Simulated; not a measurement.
**From HSE06 to G0W0: ZrO2 (P2_1/c)**

Wanted: the gap of ZrO2 (P2_1/c) with a many-body correction, and the time that it takes.

Calculated with an electronic-structure code; HSE06, then G0W0 on it, plane waves, PAW.

**The experiments to reproduce.**

- Gap 4.85 eV: direct optical gap from Tauc plot, main transition; UV-vis diffuse reflectance, Tauc plot; powder (white zirconia pyrolysed in air at 1400 C, pure monoclinic) (“Dominating role of crystal structure over defect chemistry in black and white zirconia on visible light photocatalytic activity”, 2018, pmc:5882956).

- Gap 4.61 eV: direct optical gap from Tauc plot, main transition; UV-vis diffuse reflectance, Tauc plot; powder (white zirconia pyrolysed in air at 900 C, about 1% tetragonal, some free carbon) (“Dominating role of crystal structure over defect chemistry in black and white zirconia on visible light photocatalytic activity”, 2018, pmc:5882956).

Most raw output is cut from this account.

In doubt: masses and optical values from hybrid runs of this build are listed as unsure (step 3), which bears on the screening that GW takes from such a start.

### 1. Set-up

The structure is monoclinic, space group P2_1/c (No. 14). The conventional cell has a = 5.146 Å, b = 5.208 Å, c = 5.315 Å, α = 90.00°, β = 99.25°, γ = 90.00°. Zr has 7 O at 2.05 to 2.27 Å nearest. O has 3 Zr at 2.05 to 2.16 Å nearest. O has 4 Zr at 2.15 to 2.27 Å nearest. Farther neighbours and most contacts between anions are not listed.

The cell and positions come from the Crystallography Open Database and are kept as given unless a step says otherwise.

The logs state that the PAW files were generated under PBE.

### 2. The starting point: HSE06

HSE06 mixes in a quarter of exact exchange at short range.

This step: DFT, HSE06, plane waves, PAW; PAW set soft_1.

Contents of input.yaml:

```yaml
crystal:
  lattice:
    - [5.1462, 0.0, 0.0]
    - [0.0, 5.2082, 0.0]
    - [-0.8543355407, 0.0, 5.2463940982]
  atoms:
    - { symbol: Zr, position: [0.2754, 0.0395, 0.2083] }
    - { symbol: Zr, position: [0.7246, 0.5395, 0.2917] }
    - { symbol: Zr, position: [0.7246, 0.9605, 0.7917] }
    - { symbol: Zr, position: [0.2754, 0.4605, 0.7083] }
    - { symbol: O, position: [0.07, 0.3317, 0.3447] }
    - { symbol: O, position: [0.93, 0.8317, 0.1553] }
    - { symbol: O, position: [0.93, 0.6683, 0.6553] }
    - { symbol: O, position: [0.07, 0.1683, 0.8447] }
    - { symbol: O, position: [0.4496, 0.7569, 0.4792] }
    - { symbol: O, position: [0.5504, 0.2569, 0.0208] }
    - { symbol: O, position: [0.5504, 0.2431, 0.5208] }
    - { symbol: O, position: [0.4496, 0.7431, 0.9792] }
kpoints:
  mp_grid: { grid: [4, 4, 4] }
  band_path:
    path:
      - [0.0, 0.0, 0.0]
      - [0.0, 0.5, 0.0]
      - [0.0, 0.5, 0.5]
      - [0.0, 0.0, 0.5]
      - [-0.5, 0.0, 0.5]
      - [-0.5, 0.5, 0.5]
      - [-0.5, 0.5, 0.0]
      - [-0.5, 0.0, 0.0]
    npoints: 1
hamiltonian:
  xc: hse06
  pseudopotentials: { kind: paw, paw: { folder: soft_1 } }
scf:
  occupations: { method: fixed }
  n_extra_bands: 8
output:
  eigenvalues: true
  write_density: true
  write_potential: true
  elf: true
  volumetric_format: npy
```

On the command line:

```
$ dft run input.yaml --threads 3 --pin off --max-ram 92160MiB --backend cuda --events-out ev --progress --plain --runs-dir out --devices 1 --max-vram 13GiB
```

Run time: 56 s. Hardware: 1 × NVIDIA H100 80GB HBM3 (shared by 6 runs) with 3 threads of AMD EPYC 7R13 (Zen 3), shared host; peak memory 1.8 GiB; 81 s of CPU time.

Numbers from this step:

| Item | Value |
| --- | --- |
| gap | 5.261 eV |
| valence top at | Γ |
| conduction bottom at | Y_2 |
| least direct gap | 5.341 eV |
| exact-exchange fraction | 0.25 |

Over mesh and listed points the gap is 5.261 eV, from k = Γ to k = (-0.500, 0.000, 0.000). The least direct gap found is 5.341 eV, at k = (-0.500, 0.000, 0.000).

Electrostatic potential energy in the ac plane at fractional y = 0.243, with atoms of O within 0.2 Å of it. With pseudopotentials it is smooth inside the atoms' cores, unlike the true potential.

Ten even steps from '_' (-25 eV) to '@' (16 eV), each cell a mean:
```
##++##@@@@@@==__..##@@@@@@@@
::__==%%%%%%%%##%%@@@@@@@@%%
::..++####%%%%@@@@@@%%@@@@##
##**####**##%%@@@@@@@@@@@@@@
@@@@%%######%%##**%%@@@@@@@@
@@@@%%%%%%%%**..__==@@@@@@@@
@@@@@@%%@@%%::____--@@@@@@@@
%%**%%@@@@%%==__..##@@@@@@@@
--::++%%%%%%%%##%%@@@@@@@@%%
--::++######%%@@@@@@@@@@@@%%
######****##%%@@@@@@@@@@@@@@
@@%%##****##%%####%%@@@@@@@@
@@@@%%####%%**..__==@@@@@@@@
@@@@@@%%%%%%::____--@@@@@@@@
```
Columns run along a (5.1 Å; values clipped at the 3rd and 97th percentile), rows up along c (5.3 Å). Atoms in or near the plane, at fractional coordinates: O at (0.55, 0.02), O at (0.55, 0.52).

ELF in the ac plane at fractional y = 0.243, with atoms of O within 0.2 Å of it. It is the smooth field of the valence electrons, not physical close to the nuclei.

Ten even steps from '0' (0.03) to '9' (0.80), each cell a mean:
```
99951599995027
99961279851049
99940012100059
99521002320038
43100158984003
00000498897100
45411695697101
99941598995016
99950279851049
99830012200059
98521002320037
43111158984003
00000499897100
46511695697101
```
Columns run along a (5.1 Å), rows up along c (5.3 Å). Atoms in or near the plane, at fractional coordinates: O at (0.55, 0.02), O at (0.55, 0.52).

### 3. One-shot GW

G0W0 replaces the xc potential by a self-energy built once from the orbitals of the start. Levels are corrected in the window of bands that the input names, at points of the mesh.

This step: G0W0 on HSE06, plane waves, PAW; PAW set soft_1.

input.yaml, the sections that differ from step 2:

```yaml
kpoints:
  mp_grid: { grid: [4, 4, 4] }
scf:
  occupations: { method: fixed }
gw:
  n_empty_bands: 358
  ecut_chi: 108
  qp_bands: [v4, c4]
  qp_kpoints: band_edges
  screening: { model: contour_deformation }
# crystal, hamiltonian: as in step 2
# output: removed
```

The job ended after 3.2 min (1 × NVIDIA H100 80GB HBM3 (shared by 6 runs) with 3 threads; peak memory 3.2 GiB).

This step gave:

```
bands summed                                    : 406
RPA ε∞ on this mesh (eigenvalues)               : 3.812, 4.089, 4.107
plane waves in the screening matrix             : 363
q-points in the mesh                            : 64
G0W0 gap over the corrected points              : 5.704 eV
k of the valence top                            : 0, 0, 0
k of the conduction bottom                      : -0.5, 0, 0
starting gap on the mesh                        : 5.261 eV
Z at the valence top                            : 0.7864
Z at the conduction bottom                      : 0.8337
least direct G0W0 gap over the corrected points : 5.793 eV
```

Over 23 of 30 irreducible mesh points the G0W0 gap is 5.704 eV, from k = Γ to k = (-0.500, 0.000, 0.000). The HSE06 gap of this run on the mesh is 5.261 eV. The two states that bound the G0W0 gap lie that far apart at the start, so the correction of the gap is 5.704 − 5.261 = +0.443 eV.

Labels follow the order of the start: v1 is the top filled band, c1 the lowest empty one; levels that stay degenerate share a row, the window can cut a multiplet, doubted levels are not marked in this list, bands outside the window were not corrected, and the list may be a part of the corrected levels. Levels before and after the correction, in eV, zero at the valence-band top of each column:

|  | conduction bottom | valence top |
| --- | --- | --- |
| HSE06 | 5.26 | 0.00 |
| G0W0 | 5.70 | 0.00 |

|  | level | occupation | energy (eV) |
| --- | --- | --- | --- |
| HSE06 | Γ v3 | 2 | -0.524 |
| HSE06 | Γ v2 | 2 | -0.216 |
| HSE06 | Γ v1 | 2 | 0.000 |
| HSE06 | Γ c1 | 0 | 5.643 |
| HSE06 | Γ c2 | 0 | 6.055 |
| HSE06 | Γ c3 | 0 | 6.332 |
| HSE06 | (-0.5 0 0) v3 | 2 | -0.581 |
| HSE06 | (-0.5 0 0) v2 | 2 | -0.454 |
| HSE06 | (-0.5 0 0) v1 | 2 | -0.079 |
| HSE06 | (-0.5 0 0) c1 | 0 | 5.261 |
| HSE06 | (-0.5 0 0) c2 | 0 | 6.232 |
| HSE06 | (-0.5 0 0) c3 | 0 | 6.276 |
| G0W0 | Γ v3 | 2 | -0.516 |
| G0W0 | Γ v2 | 2 | -0.189 |
| G0W0 | Γ v1 | 2 | 0.000 |
| G0W0 | Γ c1 | 0 | 6.023 |
| G0W0 | Γ c2 | 0 | 6.546 |
| G0W0 | Γ c3 | 0 | 6.809 |
| G0W0 | (-0.5 0 0) v3 | 2 | -0.615 |
| G0W0 | (-0.5 0 0) v2 | 2 | -0.467 |
| G0W0 | (-0.5 0 0) v1 | 2 | -0.089 |
| G0W0 | (-0.5 0 0) c1 | 0 | 5.704 |
| G0W0 | (-0.5 0 0) c2 | 0 | 6.727 |
| G0W0 | (-0.5 0 0) c3 | 0 | 6.775 |

The parts of the quasiparticle energy for the two states that bound the G0W0 gap, in eV on the run's own scale (QP = start + Σx + Σc − Vxc, with Σc at the quasiparticle energy):

| edge | k | band | start | Σx | Σc | Vxc | Z | QP |
| --- | --- | --- | --- | --- | --- | --- | --- | --- |
| valence top | Γ | 48 | 9.433 | −25.829 | 4.317 | −21.747 | 0.786 | 9.668 |
| conduction bottom | (-0.500, 0.000, 0.000) | 49 | 14.694 | −10.499 | −4.560 | −15.737 | 0.834 | 15.372 |

For a hybrid start, Vxc holds its share of exact exchange.

### 4. The runs together

Each gap is the least one over the points named; times are wall times on shared hosts, not benchmarks. A G0W0 time includes the run's own self-consistent start. Runs with listed points see these and the mesh alone, so an edge that moves elsewhere is missed.

| level | mesh | files, cutoff | bands summed, screening | points | gap (eV) | valence top | conduction bottom | least direct gap (eV) | time |
| --- | --- | --- | --- | --- | --- | --- | --- | --- | --- |
| HSE06 | 4×4×4 | soft_1 PAW, 420 eV | - | mesh and listed points | 5.261 | Γ | (-0.500, 0.000, 0.000) | 5.341 | 56 s |
| G0W0@HSE06 | 4×4×4 | soft_1 PAW, 420 eV | 406, 108 eV | 23 of 30 irreducible mesh points | 5.704 | Γ | (-0.500, 0.000, 0.000) | 5.793 | 3.2 min |

Computed less measured, in eV, for the reports listed at the start; nothing is added to the computed values:

| row | computed (eV) | 4.85 eV (2018) | 4.61 eV (2018) |
| --- | --- | --- | --- |
| HSE06, gap | 5.261 | +0.411 | +0.651 |
| G0W0@HSE06, gap | 5.704 | +0.854 | +1.094 |
| G0W0@HSE06, least direct gap | 5.793 | +0.943 | +1.183 |

### 5. Results

```yaml
hse06_gap_over_mesh_and_listed_points: 5.261 eV, from k = Γ to k = (-0.500, 0.000, 0.000)
g0w0_hse06_gap_over_23_of_30_irreducible_mesh_points: 5.704 eV, from k = Γ to k = (-0.500, 0.000, 0.000)
gw_settings: 4×4×4 mesh, 358 empty bands, screening to 108 eV, PAW set soft_1 files
known_limits: finite bands, screening cutoff and k mesh; no spin-orbit coupling in G0W0
```

In words: Over 23 of 30 irreducible mesh points the G0W0 gap is 5.704 eV, from k = Γ to k = (-0.500, 0.000, 0.000). The HSE06 gap of this run on the mesh is 5.261 eV. The two states that bound the G0W0 gap lie that far apart at the start, so the correction of the gap is 5.704 − 5.261 = +0.443 eV. The valence state moves by 9.668 − 9.433 = +0.235 eV and the conduction state by 15.372 − 14.694 = +0.678 eV, on the run's own scale; how far single levels stand from their limit in bands is not shown. Both edges that HSE06 shows over mesh and listed points lie at k points where levels were corrected. Levels at other points were not corrected, so a lower G0W0 gap elsewhere in the zone is not ruled out. No second run with other bands and screening cutoff is shown, so the distance to the basis limit is not known. On another start, G0W0@PBE runs of this series (4×4×4 mesh, soft_1 PAW; not shown as steps) give 5.284 eV with 174 bands and 54 eV, 5.138 eV with 406 bands and 108 eV and 5.204 eV with 819 bands and 180 eV. G0W0 on other starts in this series, not shown as steps and not all at these settings: 5.138 eV on PBE (4×4×4, soft_1 PAW, 406 bands, 108 eV) and 5.929 eV on PBE0 (4×4×4, soft_1 PAW, 406 bands, 108 eV). Two runs of this series at another level, not shown as steps, test spin-orbit coupling. PBE+SOC against PBE: 3.712 − 3.712 = +0.000 eV, with the same mesh, set of files (read in its fully relativistic form for the spin-orbit run) and cutoff, and both edges at the same k points. The spin-orbit run sees mesh and listed points alone, so its gap is an upper bound: the coupling can move an edge off these points, and the change over the zone, its sign included where it is small, is not known. What spin-orbit coupling does to the G0W0 levels was not computed, so no sum with the G0W0 gap is formed. Against experiment, G0W0@HSE06 at 5.704 eV lies +0.854 eV from 4.85 eV (2018) and +1.094 eV from 4.61 eV (2018). The reports themselves run from 4.61 eV to 4.85 eV. The differences hold parts that these runs do not separate: finite bands, cutoffs and mesh, points of the zone that were not corrected, the start of G0W0, spin-orbit coupling missing from it, static nuclei, no electron-hole attraction, and what each experiment reads as the gap. How much each gives is not known from the steps shown. The G0W0 runs are scalar-relativistic. No pair of G0W0 runs that differ in the mesh alone is shown (4×4×4 is a supercell whose nearest images lie 21 Å apart), so the error from the mesh is not known here. G0W0 is shown with one set of atomic data (soft_1 PAW), so the error from the files is not known here.

[Paths, hosts, dates, memory and timing lines, banners, echoed tables and standing remarks are left out of the program output.]

[Logs are printed without paths, hosts, clocks, repeated set-up lines and the standing remarks that a program may print on its own settings, such as how far it seeks lower states.]

[Runs of the session that timed out or met a known fault of the program may be left out.]

[Cells called generated may have been cut or substituted from an entry of the Crystallography Open Database or the Materials Project.]

[Hosts, paths, dates, database ids (printed as entryN), source tags and the programs' standing remarks are cut or masked in the printed files.]

[Where an RPA ε∞ is given, it is that of the G0W0 mesh and is not shown converged in it. Names of k-points follow the symmetry that the program found, which can be lower than the space group named. Band edges on a path are those of the sampled points; other points can move an edge, and change direct to indirect where valleys lie close.]

[Hybrid gaps are those of their k-mesh and are not shown converged in it.]
